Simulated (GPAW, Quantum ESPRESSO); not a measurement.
# TiRu (Pm-3m): the Ti K absorption edge, part 2 of 4

Do two independent programs agree on the Ti K edge of TiRu (Pm-3m)? The same cell and functional are run with XSpectra and with GPAW.

Quantum ESPRESSO 7.5 and GPAW 26.7.0; core-hole supercells, plane-wave PAW LDA.

So far. Step 2 (The field without a hole (Quantum ESPRESSO)): The mesh shows no gap, so the system is treated as a metal and the core electron is put at the Fermi level (neutral cell). Step 3 (Spectrum without a core hole, Ti atom 2 (Quantum …): Main maxima below 30 eV (height): 1.8 eV (0.51), 7.2 eV (0.71), 12.9 eV (1.67), 14.3 eV (1.70), 15.7 eV (1.51), 18.4 eV (2.17), 19.6 eV (1.79) and 24.9 eV (1.41). A K edge sees empty p states.

**6. The atom with a core hole (Quantum ESPRESSO)**

Level of this step: all-electron atom with a core hole and its PAW potential, LDA, scalar-relativistic (Quantum ESPRESSO).

The final state has one core electron fewer, so a PAW data set is made for an atom with that hole.

Contents of Ti.lda-nx-kjpaw-1sch.ld1.in:

```
&input
   title='Ti', zed=22., rel=1, iswitch=3, dft='PZ',
   config='1s1 2s2 2p6 3s2 3p6 4s2 4p0 3d3'
/
&inputp
   file_pseudopw='Ti.lda-nx-kjpaw-1sch.UPF', author='',
   lpaw=.true.,
   pseudotype=3,
   lloc=-1,
   rcloc=2.55,
   which_augfun='PSQ',
   rmatch_augfun_nc=.true.,
   nlcc=.true.,
   new_core_ps=.true.,
   rcore=1.3,
   tm=.true.,
   zval=5,
   lgipaw_reconstruction=.true., use_paw_as_gipaw=.true.
/
6
4S  1  0  2.00  0.00  2.00  2.75  0.0
4S  1  0  0.00  3.00  2.00  2.75  0.0
4P  2  1  0.00  0.00  2.00  2.75  0.0
4P  2  1  0.00  3.00  2.00  2.75  0.0
3D  3  2  3.00  0.00  1.20  2.30  0.0
3D  3  2  0.00  0.30  1.20  2.30  0.0
```

On the command line:

```sh
ld1.x < Ti.lda-nx-kjpaw-1sch.ld1.in > Ti.lda-nx-kjpaw-1sch.ld1.out
```

What it wrote:

```text
     [... banner and references ...]
PAW data will be used for GIPAW calculation
     --------------------------- All-electron run ----------------------------

     Ti
     scalar relativistic calculation

     atomic number is 22.00
     dft =PZ   lsd =0 sic =0 latt =0  beta=0.20 tr2=1.0E-14
     Exchange-correlation= PZ
                           (   1   1   0   0   0   0   0)
     mesh =1177 r(mesh) = 100.37945 a.u. xmin = -7.00 dx = 0.01250
     1 Ry =  13.60569312 eV, c = 137.03599908

     n l     nl                  e(Ry)          e(Ha)          e(eV)
     1 0     1S 1( 1.00)      -374.7178      -187.3589     -5098.2948
     2 0     2S 1( 2.00)       -42.9237       -21.4619      -584.0067
     2 1     2P 1( 6.00)       -36.8948       -18.4474      -501.9799
[...]
final scf error:  6.8E-15 reached in  33 iterations

     Etot =   -1338.010109 Ry,    -669.005054 Ha,  -18204.554937 eV

     Ekin =    1346.381453 Ry,     673.190727 Ha,   18318.452881 eV
     Encl =   -3262.443540 Ry,   -1631.221770 Ha,  -44387.805635 eV
     Eh   =     646.983832 Ry,     323.491916 Ha,    8802.663471 eV
     Exc  =     -68.931854 Ry,     -34.465927 Ha,    -937.865654 eV

     normalization and overlap integrals

     s(1S/1S) =  1.000000  <r> =   0.0688  <r2> =    0.0063  r(max) =   0.0455
     s(1S/2S) = -0.002286
     s(1S/3S) = -0.000832
     s(1S/4S) = -0.000225
     s(2S/2S) =  1.000000  <r> =   0.3148  <r2> =    0.1171  r(max) =   0.2616
[...]
s(2P/2P) =  1.000000  <r> =   0.2756  <r2> =    0.0935  r(max) =   0.2089
     s(2P/3P) = -0.000380
     s(2P/4P) = -0.000075
     s(3S/3S) =  1.000000  <r> =   0.9657  <r2> =    1.0774  r(max) =   0.8365
[...]
Ekin =    1346.381453 Ry,     673.190727 Ha,   18318.452881 eV
     Encl =   -3262.443540 Ry,   -1631.221770 Ha,  -44387.805635 eV
     Eh   =     646.983832 Ry,     323.491916 Ha,    8802.663471 eV
     Exc  =     -68.931854 Ry,     -34.465927 Ha,    -937.865654 eV

     normalization and overlap integrals

[...]
s(2S/4S) = -0.000126
     s(2P/2P) =  1.000000  <r> =   0.2756  <r2> =    0.0935  r(max) =   0.2089
     s(2P/3P) = -0.000380
     s(2P/4P) = -0.000075
     s(3S/3S) =  1.000000  <r> =   0.9657  <r2> =    1.0774  r(max) =   0.8365
     s(3S/4S) = -0.000071
     s(3P/3P) =  1.000000  <r> =   1.0196  <r2> =    1.2276  r(max) =   0.8470
     s(3P/4P) = -0.000044
     s(4S/4S) =  1.000000  <r> =   3.3753  <r2> =   13.1721  r(max) =   2.7772
     s(4P/4P) =  1.000000  <r> =   4.6040  <r2> =   25.0284  r(max) =   3.6563
     s(3D/3D) =  1.000000  <r> =   1.4254  <r2> =    2.7477  r(max) =   0.8794

     ------------------------ End of All-electron run ------------------------

     ---------------------- Testing the pseudopotential ----------------------

     Ti
     scalar relativistic calculation

     atomic number is 22.00   valence charge is  5.00
     dft = SLA  PZ   NOGX NOGC   lsd =0 sic =0 latt =0  beta=0.20 tr2=1.0E-14
     mesh =1177 r(mesh) = 100.37945 xmin = -7.00 dx = 0.01250

     n l     nl             e AE (Ry)        e PS (Ry)    De AE-PS (Ry)
[...]
2 1     4P   1( 0.00)       -0.11621       -0.11621       -0.00000
     3 2     3D   1( 3.00)       -0.41875       -0.41875        0.00000

     eps = 3.2E-18  iter =  4

     Etot =   -1338.010109 Ry,    -669.005054 Ha,  -18204.554937 eV
     Etotps =   -75.760071 Ry,     -37.880035 Ha,   -1030.768272 eV

     Ekin =      31.303198 Ry,      15.651599 Ha,     425.901701 eV
     Encl =     -49.203353 Ry,     -24.601676 Ha,    -669.445716 eV
     Ehrt =      11.071937 Ry,       5.535969 Ha,     150.641378 eV
     Ecxc =     -68.931853 Ry,     -34.465926 Ha,    -937.865634 eV
     (Ecc =     -16.136390 Ry,      -8.068195 Ha,    -219.546775 eV)

     ---------------------- End of pseudopotential test ----------------------
```

The job ended after 0.79 s (1 MPI rank of Arm Neoverse V1, shared host; peak memory 0.12 GiB).

Removing the core electron and adding it to the valence shell costs the free atom 4972.0 eV.

**7. Supercell with XCH, Ti atom 2 (Quantum ESPRESSO)**

The holes are 6.1 Å apart. The excited electron is kept in the cell, where it fills the lowest empty states and screens the hole.

Contents of scf.in:

```
&control
   calculation='scf', prefix='x', pseudo_dir='../pp', outdir='tmp', tprnfor=.true.
/
&system
   ibrav=0, nat=16, ntyp=3, nbnd=100
   ecutwfc=52, ecutrho=400
   occupations='smearing', smearing='mv', degauss=0.015
/
&electrons
   conv_thr=1.6e-07, electron_maxstep=120
   mixing_beta=0.5
/
ATOMIC_SPECIES
Ru 1.0 Ru.lda-spn-kjpaw.UPF
Ti0 1.0 Ti.lda-nx-kjpaw-1sch.UPF
Ti 1.0 Ti.lda-nx-kjpaw.UPF
CELL_PARAMETERS angstrom
  6.13400000 0.00000000 0.00000000
  0.00000000 6.13400000 0.00000000
  0.00000000 0.00000000 6.13400000
ATOMIC_POSITIONS crystal
Ru   0.00000000 0.00000000 0.00000000
Ru   0.00000000 0.00000000 0.50000000
Ru   0.00000000 0.50000000 0.00000000
Ru   0.50000000 0.00000000 0.00000000
Ru   0.00000000 0.50000000 0.50000000
Ru   0.50000000 0.00000000 0.50000000
Ru   0.50000000 0.50000000 0.00000000
Ru   0.50000000 0.50000000 0.50000000
Ti0  0.25000000 0.25000000 0.25000000
Ti   0.25000000 0.25000000 0.75000000
Ti   0.25000000 0.75000000 0.25000000
Ti   0.75000000 0.25000000 0.25000000
Ti   0.25000000 0.75000000 0.75000000
Ti   0.75000000 0.25000000 0.75000000
Ti   0.75000000 0.75000000 0.25000000
Ti   0.75000000 0.75000000 0.75000000
K_POINTS automatic
4 4 4 0 0 0
```

On the command line:

```sh
OMP_NUM_THREADS=1 mpirun --oversubscribe --bind-to none -np 4 pw.x -nk 4 -in scf.in > scf.out
```

What it wrote:

```text
     [... banner and references ...]
[banner, memory and clock lines left out]
using ibrav=0 with symmetry is DISCOURAGED, use correct ibrav instead

     G-vector sticks info

     bravais-lattice index     =            0
     lattice parameter (alat)  =      11.5916  a.u.
     unit-cell volume          =    1557.4995 (a.u.)^3
     number of atoms/cell      =           16
     number of atomic types    =            3
     number of electrons       =       161.00
     number of Kohn-Sham states=          100
     kinetic-energy cutoff     =      52.0000  Ry
     charge density cutoff     =     400.0000  Ry
     scf convergence threshold =      1.6E-07
     mixing beta               =       0.5000
     number of iterations used =            8  plain     mixing
     Exchange-correlation= SLA  PZ   NOGX NOGC
                           (   1   1   0   0   0   0   0)

     celldm(1)=  11.591580  celldm(2)=   0.000000  celldm(3)=   0.000000
     celldm(4)=   0.000000  celldm(5)=   0.000000  celldm(6)=   0.000000

     crystal axes: (cart. coord. in units of alat)
               a(1) = (   1.000000   0.000000   0.000000 )
               a(2) = (   0.000000   1.000000   0.000000 )
               a(3) = (   0.000000   0.000000   1.000000 )

     reciprocal axes: (cart. coord. in units 2 pi/alat)
               b(1) = (  1.000000  0.000000  0.000000 )
               b(2) = (  0.000000  1.000000  0.000000 )
               b(3) = (  0.000000  0.000000  1.000000 )

     PseudoPot. #1 for Ru:     Pseudo is Projector augmented-wave + core cor, Zval = 16.0

     PseudoPot. #2 for Ti:     Pseudo is Projector augmented-wave + core cor, Zval =  5.0

[...]
Davidson diagonalization with overlap
     ethr =  2.20E-10,  avg # of iterations =  2.3

     End of self-consistent calculation

          k = 0.0000 0.0000 0.0000 (  9795 PWs)   bands (ev):

   -56.6419 -56.6296 -56.6296 -56.6296 -56.6211 -56.6211 -56.6211 -56.6103
   -26.7889 -26.7809 -26.7809 -26.7612 -26.7612 -26.7612 -26.7577 -26.7577
   -26.7577 -26.7548 -26.7548 -26.7548 -26.6260 -26.6260 -26.6260 -26.6236
[...]
16.3641  16.3641  16.3641  16.4466  16.4466  16.5996  16.5996  16.5996
    16.8027  16.8027  16.8027  17.1691  17.1691  17.1691  17.1735  17.1736
    17.2540  17.2540  17.2542  17.7418

     [... bands of 9 further k-points ...]

     the Fermi energy is    16.1057 ev

!    total energy              =   -4046.10989862 Ry
     total all-electron energy =    -85694.139294 Ry
     estimated scf accuracy    <       0.00000002 Ry
     smearing contrib. (-TS)   =      -0.00086050 Ry
     internal energy E=F+TS    =   -4046.10903813 Ry

     The total energy is F=E-TS. E is the sum of the following terms:
     one-electron contribution =    -494.41088943 Ry
     hartree contribution      =     356.09747051 Ry
     xc contribution           =    -394.25859119 Ry
     ewald contribution        =   -1215.52380242 Ry
     one-center paw contrib.   =   -2298.01322560 Ry

     convergence has been achieved in  16 iterations

     Forces acting on atoms (cartesian axes, Ry/au):

     atom    1 type  1   force =     0.00430981    0.00430981    0.00430981
     atom    2 type  1   force =     0.00430981    0.00430981   -0.00430981
     atom    3 type  1   force =     0.00430981   -0.00430981    0.00430981
[...]
atom   15 type  3   force =     0.00000000    0.00000000    0.00000000
     atom   16 type  3   force =     0.00000000    0.00000000    0.00000000

     Total force =     0.021114     Total SCF correction =     0.000055

     XML data file, charge density, pseudopotentials, collected wavefunctions
```

It took 3 min on 4 MPI ranks; peak memory 0.43 GiB; 12 min of CPU time.

Energy with the hole: -1165928.162 eV, cores included.

**8. Spectrum with XCH, Ti atom 2 (Quantum ESPRESSO)**

The Lanczos recursion gives the spectrum without computing empty bands; each polarisation needs a run of its own on the full k mesh. xe0 is set between filled and empty states, and states below it are cut, here at the Fermi level, which holds the excited electron. The file of filecore holds the core orbital, taken from the hole-free data set.

Contents of xspectra.in:

```
&input_xspectra
   calculation='xanes_dipole', edge='K'
   prefix='x', outdir='tmp', xiabs=2, xe0=16.1057
   xonly_plot=.false., x_save_file='xanes.sav'
   xniter=3000, xcheck_conv=20, xerror=0.005
   xcoordcrys=.false., xepsilon(1)=1, xepsilon(2)=0, xepsilon(3)=0
/
&plot
   xnepoint=352, xemin=-10, xemax=45, terminator=.true., cut_occ_states=.true.
   xgamma=0.47
/
&pseudos
   filecore='../Ti.wfc'
/
&cut_occ
   cut_desmooth=0.1, cut_stepl=0.05, cut_stepu=0.05, cut_ierror=1e-5
/
4 4 4 0 0 0
```

On the command line:

```sh
OMP_NUM_THREADS=1 mpirun --oversubscribe --bind-to none -np 4 xspectra.x -nk 4 -in xspectra.in > xspectra.out
```

What it wrote:

```text
     [... banner and references ...]
Reading input_file

     calculation: xanes_dipole

     xepsilon  [cartesian coordinates]:   1.000000   0.000000   0.000000

     xonly_plot: FALSE
        => complete calculation: Lanczos + spectrum plot

     filecore (core-wavefunction file): ../Ti.wfc

     main plot parameters:
        cut_occ_states: TRUE
        gamma_mode:  constant
        -> using xgamma [eV]:  0.47
        xemin [eV]: -10.00
        xemax [eV]:  45.00
        xnepoint:  352
        xe0 [eV]:  16.105700 (energy zero read in input file)

     WARNING: variable ef_r is obsolete

                      Reading SCF save directory: x.save

     tmp/x.save/

     Exchange-correlation= PZ
                           (   1   1   0   0   0   0   0)

     G-vector sticks info

                           Getting the Fermi energy

     From SCF save directory:
        ehomo [eV]:   16.4636 (highest occupied level)
        elumo [eV]:   16.4848 (lowest occupied level)
        ef    [eV]:   16.4636

     -> ef (in eV) will be written in x_save_file

                           Energy zero of the spectrum

     -> ef will NOT be used as energy zero of the spectrum
       (because xe0 read in input file)

     G-vector sticks info

     bravais-lattice index     =            0
     lattice parameter (alat)  =      11.5916  a.u.
     unit-cell volume          =    1557.4995 (a.u.)^3
     number of atoms/cell      =           16
     number of atomic types    =            3
     number of electrons       =       161.00
     number of Kohn-Sham states=          100
     kinetic-energy cutoff     =      52.0000  Ry
     charge density cutoff     =     400.0000  Ry
     Exchange-correlation= PZ
                           (   1   1   0   0   0   0   0)

     celldm(1)=  11.591580  celldm(2)=   0.000000  celldm(3)=   0.000000
     celldm(4)=   0.000000  celldm(5)=   0.000000  celldm(6)=   0.000000

     crystal axes: (cart. coord. in units of alat)
               a(1) = (   1.000000   0.000000   0.000000 )
               a(2) = (   0.000000   1.000000   0.000000 )
               a(3) = (   0.000000   0.000000   1.000000 )

     reciprocal axes: (cart. coord. in units 2 pi/alat)
               b(1) = (  1.000000  0.000000  0.000000 )
               b(2) = (  0.000000  1.000000  0.000000 )
               b(3) = (  0.000000  0.000000  1.000000 )

     PseudoPot. #1 for Ru:     Pseudo is Projector augmented-wave + core cor, Zval = 16.0

     PseudoPot. #2 for Ti:     Pseudo is Projector augmented-wave + core cor, Zval =  5.0

     PseudoPot. #3 for Ti:     Pseudo is Projector augmented-wave + core cor, Zval =  4.0

     atomic species   valence    mass     pseudopotential
     Ru               16.00     1.00000     Ru( 1.00)
     Ti0               5.00     1.00000     Ti( 1.00)
     Ti                4.00     1.00000     Ti( 1.00)

     48 Sym. Ops., with inversion, found

   Cartesian axes

     site n.     atom                  positions (alat units)
         1        Ru     tau(   1) = (   0.0000000   0.0000000   0.0000000  )
         2        Ru     tau(   2) = (   0.0000000   0.0000000   0.5000000  )
         3        Ru     tau(   3) = (   0.0000000   0.5000000   0.0000000  )
         4        Ru     tau(   4) = (   0.5000000   0.0000000   0.0000000  )
         5        Ru     tau(   5) = (   0.0000000   0.5000000   0.5000000  )
         6        Ru     tau(   6) = (   0.5000000   0.0000000   0.5000000  )
         7        Ru     tau(   7) = (   0.5000000   0.5000000   0.0000000  )
         8        Ru     tau(   8) = (   0.5000000   0.5000000   0.5000000  )
         9        Ti0    tau(   9) = (   0.2500000   0.2500000   0.2500000  )
        10        Ti     tau(  10) = (   0.2500000   0.2500000   0.7500000  )
        11        Ti     tau(  11) = (   0.2500000   0.7500000   0.2500000  )
        12        Ti     tau(  12) = (   0.7500000   0.2500000   0.2500000  )
        13        Ti     tau(  13) = (   0.2500000   0.7500000   0.7500000  )
[...]
k(    4) = (   0.0000000   0.0000000   0.7500000), wk =   0.0312500
        k(    5) = (   0.0000000   0.2500000   0.0000000), wk =   0.0312500
[...]
k(   62) = (   0.7500000   0.7500000   0.2500000), wk =   0.0312500
        k(   63) = (   0.7500000   0.7500000   0.5000000), wk =   0.0312500
        k(   64) = (   0.7500000   0.7500000   0.7500000), wk =   0.0312500

     Dense  grid:   210481 G-vectors     FFT dimensions: (  80,  80,  80)

     Smooth grid:    78949 G-vectors     FFT dimensions: (  54,  54,  54)

     The potential is recalculated from file :
     tmp/x.save/charge-density

     Starting wfcs are  152 atomic wfcs
     Checking if some PAW data can be deallocated...

               Reading core wavefunction file for the absorbing atom

     ../Ti.wfc successfully read

                              Attributing the PAW radii
                     for the absorbing atom [units: Bohr radius]

        PAW proj 1: r_paw(l= 0)= 4.12  (1.5*r_cut)
        PAW proj 2: r_paw(l= 0)= 4.12  (1.5*r_cut)
        PAW proj 3: r_paw(l= 1)= 4.12  (1.5*r_cut)
        PAW proj 4: r_paw(l= 1)= 4.12  (1.5*r_cut)
        PAW proj 5: r_paw(l= 2)= 3.45  (1.5*r_cut)
        PAW proj 6: r_paw(l= 2)= 3.45  (1.5*r_cut)

        NB: The calculation will not necessary use all these r_paw values.
            - For a edge in the electric-dipole approximation,
              only the r_paw(l=1) values are used.
            - For a K edge in the electric-quadrupole approximation,
              only the r_paw(l=2) values are used.

            - For a L2 or L3 edge in the electric-quadrupole approximation,

              all projectors (s, p and d) are used.

                          Starting XANES calculation
                     in the electric dipole approximation

     Method of calculation based on the Lanczos recursion algorithm
        - STEP 1: Construction of a kpoint-dependent Lanczos basis,
          in which the Hamiltonian is tridiagonal (each 'iter'
          corresponds to the calculation of one more Lanczos vector)
        - STEP 2: Calculation of the cross-section as a continued fraction
          averaged over the k-points.

     ... Begin STEP 1 ...

        Radial transition matrix element(s) used in the calculation of the
        initial vector of the Lanczos basis (|tilde{phi}_abs> normalized)
        | For PAW proj. (l=1) #1: radial matrix element =   0.005710984
        | For PAW proj. (l=1) #2: radial matrix element =   0.009600194

NB: the    16 k-point are not all listed below because npool=  4
        |-------------------------------------------------------------
        ! k-point #     1:  ( 0.0000,  0.0000,  0.0000),  0.0312,   1
        |-------------------------------------------------------------
 okvan= T
        |   Norm of the initial Lanczos vector: 0.69700732E-02
        |   Estimated error at iter     20:   1.00921614
        |   Estimated error at iter     40:   0.55585472
        |   Estimated error at iter     60:   0.31458712
        |   Estimated error at iter     80:   0.25396343
        |   Estimated error at iter    100:   0.13812547
[...]
!   => CONVERGED at iter    180 with error=  0.00009092
        |-------------------------------------------------------------
        ! k-point #     2:  ( 0.0000,  0.0000,  0.2500),  0.0312,   1
        |-------------------------------------------------------------
 okvan= T
        |   Norm of the initial Lanczos vector: 0.69700735E-02
[...]
!   => CONVERGED at iter    320 with error=  0.00122213
        |-------------------------------------------------------------
     [... 13 further k-points ...]
        ! k-point #    16:  ( 0.0000,  0.7500,  0.7500),  0.0312,   1
        |-------------------------------------------------------------
 okvan= T
        |   Norm of the initial Lanczos vector: 0.69700731E-02
[...]
|   Estimated error at iter    300:   0.00864465
        |   Estimated error at iter    320:   0.01219271
        |   Estimated error at iter    340:   0.01103684
        !   => CONVERGED at iter    360 with error=  0.00226030

     Results of STEP 1 successfully written in x_save_file
     x_save_file name:
     ->  xanes.sav
     x_save_file version:  2

     ... End STEP 1 ...

     ... Begin STEP 2 ...

     The spectrum is calculated using the following parameters:
        xe0 [eV]:   16.1057
        the occupied states are elimintate from the spectrum
        xemin [eV]: -10.00
        xemax [eV]:  45.00
        xnepoint:  352
        constant broadening parameter [eV]:    0.470
        Core level energy [eV]:  -4966.
         (from electron binding energy of neutral atoms in X-ray data booklet)

     Cross-section successfully written in xanes.dat

     ... End STEP 2 ...

                                END JOB XSpectra
```

The job ended after 2.3 min (4 MPI ranks; peak memory 0.26 GiB; 9.2 min of CPU time).

The Ti K spectrum, Ti atom 2, excited-electron core hole (neutral cell) (energy from the energy zero of the input (xe0, at the border of filled and empty states); intensity scaled to a mean of 1 over the first 20 eV; the points at xe0, where the cut of filled states can leave a spike, are interpolated):

| E (eV) | intensity |
| --- | --- |
| -2.0 | 0.04 |
| -1.5 | 0.05 |
| -1.0 | 0.06 |
| -0.5 | 0.10 |
| 0.0 | 0.19 |
| 0.5 | 0.27 |
| 1.0 | 0.38 |
| 1.5 | 0.43 |
| 2.0 | 0.41 |
| 2.5 | 0.37 |
| 3.0 | 0.32 |
| 3.5 | 0.37 |
| 4.0 | 0.48 |
| 4.5 | 0.57 |
| 5.0 | 0.59 |
| 5.5 | 0.63 |
| 6.0 | 0.61 |
| 6.5 | 0.68 |
| 7.0 | 0.69 |
| 7.5 | 0.55 |
| 8.0 | 0.47 |
| 8.5 | 0.55 |
| 9.0 | 0.67 |
| 9.5 | 0.75 |
| 10.0 | 0.87 |
| 10.5 | 1.18 |
| 11.0 | 1.33 |
| 11.5 | 1.19 |
| 12.0 | 1.39 |
| 12.5 | 1.70 |
| 13.0 | 1.52 |
| 13.5 | 1.50 |
| 14.0 | 1.75 |
| 14.5 | 1.48 |
| 15.0 | 1.35 |
| 15.5 | 1.44 |
| 16.0 | 1.15 |
| 16.5 | 1.26 |
| 17.0 | 1.64 |
| 17.5 | 1.97 |
| 18.0 | 2.06 |
| 18.5 | 1.65 |
| 19.0 | 1.59 |
| 19.5 | 1.53 |
| 20.0 | 1.18 |
| 20.5 | 0.98 |
| 21.0 | 0.93 |
| 21.5 | 1.04 |
| 22.0 | 0.88 |
| 22.5 | 0.95 |
| 23.0 | 0.91 |
| 23.5 | 0.81 |
| 24.0 | 1.03 |
| 24.5 | 1.41 |
| 25.0 | 1.28 |
| 25.5 | 1.15 |
| 26.0 | 1.19 |
| 26.5 | 1.10 |
| 27.0 | 1.15 |
| 27.5 | 1.37 |
| 28.0 | 1.13 |
| 28.5 | 1.03 |
| 29.0 | 0.98 |
| 29.5 | 0.83 |
| 30.0 | 0.84 |
| 30.5 | 0.93 |
| 31.0 | 1.14 |
| 31.5 | 1.22 |
| 32.0 | 1.18 |

Main maxima below 30 eV (height): 1.6 eV (0.43), 6.9 eV (0.69), 12.6 eV (1.72), 14.0 eV (1.76), 15.4 eV (1.44), 17.9 eV (2.08), 19.3 eV (1.65) and 24.6 eV (1.43). 

The total-energy difference is 4971.32 eV. One term is added: -22.68 eV, since the hole is spin-paired here and a spin-polarised one costs that much less in the free atom (computed apart). The photon energy is then 4948.64 eV. The tabulated edge of the element is 4966 eV. The functional leaves an error in such absolute values: in the free atom LDA prices this hole 13.2 eV below PBE (computed apart), and PBE is itself good to a few eV.

(Continued in part 3 of 4.)

[Banner, clock and machine lines of the logs are left out without a mark of their own.]

[Logs are printed without paths, hosts, clocks, repeated set-up lines and the standing remarks that a program may print on its own settings, such as how far it seeks lower states.]

[Hosts, paths, dates, database ids (printed as entryN), source tags and the programs' standing remarks are cut or masked in the printed files.]

[Lists of maxima count a maximum above −3 eV only where it reaches 4 % of the highest in the window and stands out from its surroundings by 2 % of it (1.5 % where it reaches 55 %); shoulders and weaker maxima are passed over, and of the rest the first, up to two pre-edge ones and the few strongest are named.]
